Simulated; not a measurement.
# HfPbO3, mode at Γ of 119.1i cm⁻¹, pattern of space group no. 160: energy from the parent against largest atomic shift, fitted and tested on a withheld row

System: HfPbO3, mode at Γ of 119.1i cm⁻¹, pattern of space group no. 160, 1 Hf, 1 Pb and 3 O in the cell. Cell as run: a = 4.119, b = 4.119, c = 4.119 Å, angles 90.0, 90.0, 90.0°, 5 atoms. From the study “HfPbO3 (Pm-3m): a soft mode frozen in”.

Method: DFT PBEsol, scalar-relativistic, plane waves, PAW; PAW set soft_1. Settings shared by all rows: cutoff 420 eV. Each path keeps the symmetry of its pattern, so a lower phase may lie along a pattern not tried. Spin-orbit coupling is left out, which can matter for the heavy elements here.

The table, with one value held back:

| largest atomic shift (Å) | energy from the parent (meV/atom) |
| --- | --- |
| 0 | 0.00 |
| 0.04 | -0.64 |
| 0.08 | -2.52 |
| 0.14 | -7.29 |
| 0.22 | -15.63 |
| 0.32 | ? |
| 0.45 | -13.67 |
| 0.6 | 74.99 |

Q: What energy from the parent should the row at largest atomic shift = 0.32 Å hold? Fit a suitable law to the other rows.

**Law.** Measured from the parent, where it is zero, the energy is expanded in even powers of the amplitude, as for a mode whose two signs are alike. In symbols, E = c2 u² + c4 u⁴ + c6 u⁶, with energy from the parent in meV/atom.

**Fit.** Least squares on 6 rows gives c2 = -401.031, c4 = 1588.57 and c6 = 288.971.

| largest atomic shift (Å) | computed | fit | computed − fit |
| --- | --- | --- | --- |
| 0.04 | -0.64 | -0.638 | -0.002 |
| 0.08 | -2.52 | -2.501 | -0.019 |
| 0.14 | -7.29 | -7.248 | -0.042 |
| 0.22 | -15.63 | -15.656 | 0.026 |
| 0.45 | -13.67 | -13.668 | -0.002 |
| 0.6 | 74.99 | 74.990 | 0.000 |

The quadratic term is negative, so the parent is unstable along this mode; the fit's minimum lies at u = 0.35 Å, 24.8 meV/atom down.

**Prediction.** At largest atomic shift = 0.32 Å the law predicts -24.098 meV/atom. The computed value is -23.90 meV/atom, 0.198 above the prediction (0.8 % of it). The row lies between fitted rows, so this is an interpolation. The miss is 9.2 times the rms residual of the fit, 0.022.

Measured cost of this study's runs, whether or not they are used above (PBEsol, HfPbO3, 5 atoms, cutoff 420 eV), all on 4 threads of Arm Neoverse V1, shared host:

| run | k-mesh | runs | wall time |
| --- | --- | --- | --- |
| SCF | 4×4×4 | 1 | 0.98 s |
| cell relaxation | 8×8×8 | 3 | 4.2 to 21 s each |
| DFPT phonons and Raman tensors | 8×8×8 | 2 | 5.7 to 14 min each |
| cell relaxation | 12×12×12 | 2 | 9 s to 3.1 min each |
| DFPT phonons and Raman tensors | 12×12×12 | 1 | 11 min |
| SCF | 12×12×12 | 16 | 4.5 to 24 s each |

[Hosts, paths, dates, database ids (printed as entryN), source tags and the programs' standing remarks are cut or masked in the printed files.]
